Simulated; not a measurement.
## PbF4 (model structure): what the settings do to the optical spectrum

How far do the settings move the optical read-outs of PbF4 (model structure)? The cell was made here by substitution or stacking, whether or not such a phase is known.

Method: DFT, PBE, plane-wave PAW, default files, scalar-relativistic, independent-particle optical response without local fields.

This is a report of a sequence of runs, with most program output left out.

**1. Starting point**

The cell holds 5 atoms: 1 Pb and 4 F. Its edges and angles: a = 4.120 Å, b = 5.826 Å, c = 31.447 Å, α = 90.0°, β = 90.0°, γ = 45.0°. All Sn replaced by Pb in a single layer of SnF4. Vacuum lies along c. The height across the vacuum is the one that the program set for its solve, not the one typed.

**2. Relaxation**

The structure was built or cut out here, so it is relaxed before any spectrum is computed.

This step: DFT, PBE, plane-wave PAW, default files, scalar-relativistic, relaxation.

Input file input.yaml:

```yaml
crystal:
  lattice:
    - [4.11952316, 0.0, 0.0]
    - [4.11952316, 4.11952316, 0.0]
    - [0.0, 0.0, 19.75882]
  atoms:
    - { symbol: Pb, position: [0.0, 0.0, 0.5] }
    - { symbol: F, position: [0.5, 0.5, 0.5] }
    - { symbol: F, position: [0.5, 0.0, 0.5] }
    - { symbol: F, position: [0.0, 0.0, 0.59675033] }
    - { symbol: F, position: [0.0, 0.0, 0.40324967] }
  periodic: [true, true, false]
kpoints:
  mp_grid: { grid: [9, 9, 1] }
scf:
  occupations: { method: fermi_dirac, width: 0.05 }
hamiltonian:
  xc: pbe
  pseudopotentials: { kind: paw }
output:
  forces: true
  stress: true
relax:
  f_tol: 0.02
  max_steps: 50
  cell: {}
```

The run is started by

```bash
$ dft run input.yaml --threads 4 --pin off --max-ram 8192MiB --backend cpu --events-out ev --progress --plain --runs-dir out
```

Elapsed: 23 s, on 4 threads of Intel Xeon Platinum 8488C (Sapphire Rapids), shared host; peak memory 1.1 GiB; 87 s of CPU time.

With the open boundary the program solves in a cell lengthened to 31.4 Å along the normal; volumes below are of that cell.

Relaxation path:

```tsv
step	energy less that of the first step (eV)	largest force component (eV/Å)	volume (Å³)
1	0.0000	1.9058	533.67
2	-0.5051	0.1369	578.54
3	-0.5211	0.0165	590.53
4	-0.5205	0.0007	593.03
5*	-0.5985	0.0044	593.03
6	-0.6031	0.0062	601.98
7	-0.6016	0.0217	605.14
8	-0.6019	0.0006	604.75
9*	-0.6093	0.0015	604.75
```

Relaxation steps marked * repeat the geometry before them on a plane-wave basis chosen anew for their cell, so energy and pressure can jump there.

Forces are held to the 16 operations that the run works with; a distortion that breaks them can't arise in this run.

```tsv
cell as run	before	after	change
a (Å)	4.120	4.385	+6.5 %
b (Å)	5.826	6.202	+6.5 %
```

The atoms that moved most (Å, along periodic axes as changes of fractional coordinates times the final cell, across vacuum about the mean position):

```tsv
atom	dx	dy	dz	length
F5	0.000	0.000	-0.068	0.068
F4	0.000	0.000	0.068	0.068
```

Final coordinates:

```xyz
5
Lattice="4.3853 0.0000 0.0000 4.3853 4.3853 0.0000 0.0000 0.0000 31.4467" Properties=species:S:1:pos:R:3
Pb    0.0000    0.0000    9.8794
F     4.3853    2.1926    9.8794
F     2.1926    0.0000    9.8794
F     0.0000    0.0000   11.8592
F     0.0000    0.0000    7.8996
```

The relaxation ends with a largest force component of 0.0015 eV/Å.

**3. Spectrum**

With the density converged, the vertical transitions are summed over the zone.

This step: DFT, PBE, plane-wave PAW, default files, scalar-relativistic, independent-particle optical response without local fields.

Input file input.yaml:

```yaml
crystal:
  lattice:
    - [4.3852995065, 0.0, 0.0]
    - [4.3852995065, 4.3852995065, 0.0]
    - [0.0, 0.0, 18.96]
  atoms:
    - { symbol: Pb, position: [0.0, 0.0, 0.5] }
    - { symbol: F, position: [0.5, 0.5, 0.5] }
    - { symbol: F, position: [0.5, 0.0, 0.5] }
    - { symbol: F, position: [0.0, 0.0, 0.6044207312] }
    - { symbol: F, position: [0.0, 0.0, 0.3955792688] }
kpoints:
  mp_grid: { grid: [9, 9, 1] }
scf:
  occupations: { method: fixed }
hamiltonian:
  xc: pbe
  pseudopotentials: { kind: paw }
output:
  optics:
    e_range: [0, 15]
    de: 0.05
    sigma: 0.15
    nscf_kmesh: { grid: [12, 12, 1] }
    bands: { spectra_wanted_up_to: 15 }
```

Wall time 18 s (4 threads); peak memory 1.3 GiB.

Read-outs, printed or worked out from the files:

| Property | Result |
| --- | --- |
| static polarisability along x | 0.6589 Å |
| onset (0.5 % absorbance, or the direct gap if higher) | 3.030 eV |
| strongest absorbance peak | 9.127 eV |
| peak absorbance | 5.790 % |
| least direct gap on the mesh | 2.757 eV |
| bands summed | 59 |
| spectra valid up to | 20.01 eV |
| program's estimate of the k-sum error in Im epsilon | 0.07 % |
| electrons in the f-sum | 11.48 |

The absorbance of the free sheet, E ∥ x or y has structure finer than the step of the table below, so its rows give means over 0.5 eV, whole bins alone (the curve runs from 0 to 15 eV). Peaks (eV: height): 4.25: 2.38, 4.95: 2.93, 6.15: 4.54, 9.15: 5.75, 9.85: 4.59, 12.05: 3.31, 14.40: 3.53.

The absorbance of the free sheet, E ∥ x or y by photon energy; means over each step:

```tsv
photon energy (eV)	absorbance of the free sheet, E ∥ x or y (%)
2.0	0
2.5	0.00698
3.0	0.400
3.5	1.03
4.0	1.92
4.5	1.86
5.0	2.24
5.5	0.558
6.0	2.89
6.5	2.16
7.0	0.965
7.5	0.239
8.0	0.0263
8.5	0.0586
9.0	3.64
9.5	4.10
10.0	4.19
10.5	3.70
11.0	2.55
11.5	2.43
12.0	3.12
12.5	2.44
13.0	2.54
13.5	2.30
14.0	2.08
14.5	3.32
```

**4. Biaxial strain, x -4.0 %, y -4.0 %**

How does the response follow a deformation of the cell?

Edit input.yaml of step 3 so:

```diff
@@ -2,4 +2,4 @@
   lattice:
-    - [4.3852995065, 0.0, 0.0]
-    - [4.3852995065, 4.3852995065, 0.0]
+    - [4.2098875262, 0.0, 0.0]
+    - [4.2098875262, 4.2098875262, 0.0]
     - [0.0, 0.0, 18.96]
```

It took 17 s on 4 threads; peak memory 1.3 GiB.

This step gave:

- static polarisability along x: 0.6382 Å
- onset (0.5 % absorbance, or the direct gap if higher): 3.746 eV
- strongest absorbance peak: 4.747 eV
- peak absorbance: 5.140 %
- least direct gap on the mesh: 2.895 eV
- bands summed: 58
- spectra valid up to: 20.30 eV
- program's estimate of the k-sum error in Im epsilon: 0.08 %
- electrons in the f-sum: 11.68

The atoms keep their fractional positions in the strained cell; they aren't relaxed.

The runs together. Absorbance of the free sheet against photon energy; read off at these points:

```tsv
photon energy (eV)	base run (%)	biaxial strain, x -4.0 %, y -4.0 % (%)
2.500	1.0e-4	0
2.750	0.0633	0.00152
3.000	0.477	0.176
3.250	0.558	0.483
3.500	1.03	0.491
3.750	1.54	0.500
4.000	1.88	0.524
4.250	2.38	0.609
4.500	1.79	2.04
4.750	1.69	5.14
5.000	2.84	2.79
5.250	1.19	1.30
5.500	0.465	1.43
5.750	0.371	1.21
6.000	3.41	0.513
6.150	4.54	0.323
6.250	3.86	0.241
6.500	1.94	0.118
6.750	1.30	0.900
7.000	0.948	4.24
7.250	0.682	3.39
7.500	0.145	2.14
7.750	0.0298	1.44
8.000	0.0263	1.07
8.250	0.0227	0.837
8.500	0.0196	0.666
8.750	0.370	0.324
9.000	4.29	0.164
9.150	5.75	1.10
9.250	4.87	2.79
9.450	3.74	5.01
9.500	3.77	4.83
9.750	4.50	3.60
9.850	4.59	3.37
10.000	4.29	3.05
10.250	3.63	3.33
10.500	3.96	3.96
10.750	3.29	3.80
11.000	2.68	4.04
11.250	1.62	3.39
11.500	2.69	2.00
11.750	2.72	2.75
12.000	3.28	3.78
12.050	3.31	3.84
12.250	3.14	4.20
12.500	2.28	3.24
12.750	2.19	2.86
13.000	2.69	2.99
13.250	2.50	2.41
13.500	2.11	3.55
13.750	2.49	4.02
14.000	1.65	3.20
14.250	2.95	2.62
14.400	3.53	2.74
14.500	3.39	2.70
14.750	3.03	2.33
15.000	2.69	3.29
```

The static polarisability goes from 0.659 to 0.638 Å, the least direct gap goes from 2.76 to 2.90 eV, the onset goes from 3.03 to 3.75 eV and the strongest peak, at 9.13 eV before, now lies at 4.75 eV, at about the same cost.

**5. Open boundary along the normal**

Images of the sheet along the normal can still act on each other, so their distance or their coupling is changed.

Edit input.yaml of step 4 so:

```diff
@@ -2,4 +2,4 @@
   lattice:
-    - [4.2098875262, 0.0, 0.0]
-    - [4.2098875262, 4.2098875262, 0.0]
+    - [4.3852995065, 0.0, 0.0]
+    - [4.3852995065, 4.3852995065, 0.0]
     - [0.0, 0.0, 18.96]
@@ -11,2 +11,3 @@
     - { symbol: F, position: [0.0, 0.0, 0.3955792688] }
+  periodic: [true, true, false]
 kpoints:
```

It took 35 s on 4 threads; peak memory 1.9 GiB; 2.3 min of CPU time.

This step gave:

- static polarisability along x: 0.6591 Å
- onset (0.5 % absorbance, or the direct gap if higher): 3.030 eV
- strongest absorbance peak: 9.127 eV
- peak absorbance: 5.791 %
- least direct gap on the mesh: 2.757 eV
- bands summed: 71
- spectra valid up to: 19.31 eV
- electrons in the f-sum: 10.91

The absorbance of the free sheet has structure finer than the step of the table below, so its rows give means over 0.5 eV, whole bins alone (the curve runs from 0 to 15 eV). Peaks (eV: height): base run 4.25: 2.38, 4.95: 2.93, 6.15: 4.54, 9.15: 5.75, 9.85: 4.59, 12.05: 3.31, 14.40: 3.53; open boundary along the normal 4.25: 2.38, 4.95: 2.93, 6.15: 4.54, 9.15: 5.75, 9.85: 4.58, 12.10: 3.44, 14.75: 3.25.

The runs together. Absorbance of the free sheet against photon energy; means over each step:

```tsv
photon energy (eV)	base run (%)	open boundary along the normal (%)
2.0	0	0
2.5	0.00698	0.00698
3.0	0.400	0.400
3.5	1.03	1.03
4.0	1.92	1.92
4.5	1.86	1.86
5.0	2.24	2.24
5.5	0.558	0.558
6.0	2.89	2.89
6.5	2.16	2.16
7.0	0.965	0.964
7.5	0.239	0.239
8.0	0.0263	0.0263
8.5	0.0586	0.0586
9.0	3.64	3.64
9.5	4.10	4.10
10.0	4.19	4.18
10.5	3.70	3.71
11.0	2.55	2.59
11.5	2.43	2.38
12.0	3.12	3.19
12.5	2.44	2.36
13.0	2.54	2.57
13.5	2.30	2.27
14.0	2.08	2.41
14.5	3.32	2.81
```

The static polarisability stays at 0.659 Å, the least direct gap stays at 2.76 eV, the onset stays at 3.03 eV and the strongest peak stays at 9.13 eV, at 2.0 times the base run's time.

**6. Runs side by side**

Times are for 4 threads of Intel Xeon Platinum 8488C (Sapphire Rapids), shared host. The series side by side:

```tsv
no.	run	strongest absorbance peak (eV)	onset (0.5 % absorbance, or the direct gap if higher) (eV)	static polarisability along x (Å)	least direct gap on the mesh (eV)	time	memory (GiB)
1	spectrum	9.127	3.030	0.6589	2.757	18 s	1.3
2	biaxial strain, x -4.0 %, y -4.0 %	4.747	3.746	0.6382	2.895	17 s	1.3
3	open boundary along the normal	9.127	3.030	0.6591	2.757	35 s	1.9
```

**7. What came out**

| Quantity | Value |
| --- | --- |
| static polarisability along x | 0.659 Å |
| onset (0.5 % absorbance, or the direct gap if higher) | 3.03 eV |
| strongest absorbance peak | 9.13 eV |
| peak absorbance | 5.79 % |

What this shows: The static polarisability moves most in “biaxial strain, x -4.0 %, y -4.0 %” (-3 %). It changes by under 1 % in “open boundary along the normal”. In the base run the highest peak of the absorbance is 5.8 % of normally incident light, at 9.13 eV (E ∥ x, up to 15 eV). Excitons and phonon-assisted transitions are missing, and so are local fields; PBE gaps are as a rule too small, which pulls the onset down and the polarisability up, while the missing spin-orbit coupling works the other way with such heavy atoms. In the base run ε includes the program's bounded estimate of what the bands above those summed add. Spin-orbit coupling is left out although heavy atoms are present. In the base run the cell is 19.0 Å high, and the in-plane polarisability is (ε − 1) times that height over 4π; a run in another cell uses its own height.

[Logs are printed without paths, hosts, clocks, repeated set-up lines and the standing remarks that a program may print on its own settings, such as how far it seeks lower states.]

[Hosts, paths, dates, database ids (printed as entryN), source tags and the programs' standing remarks are cut or masked in the printed files.]
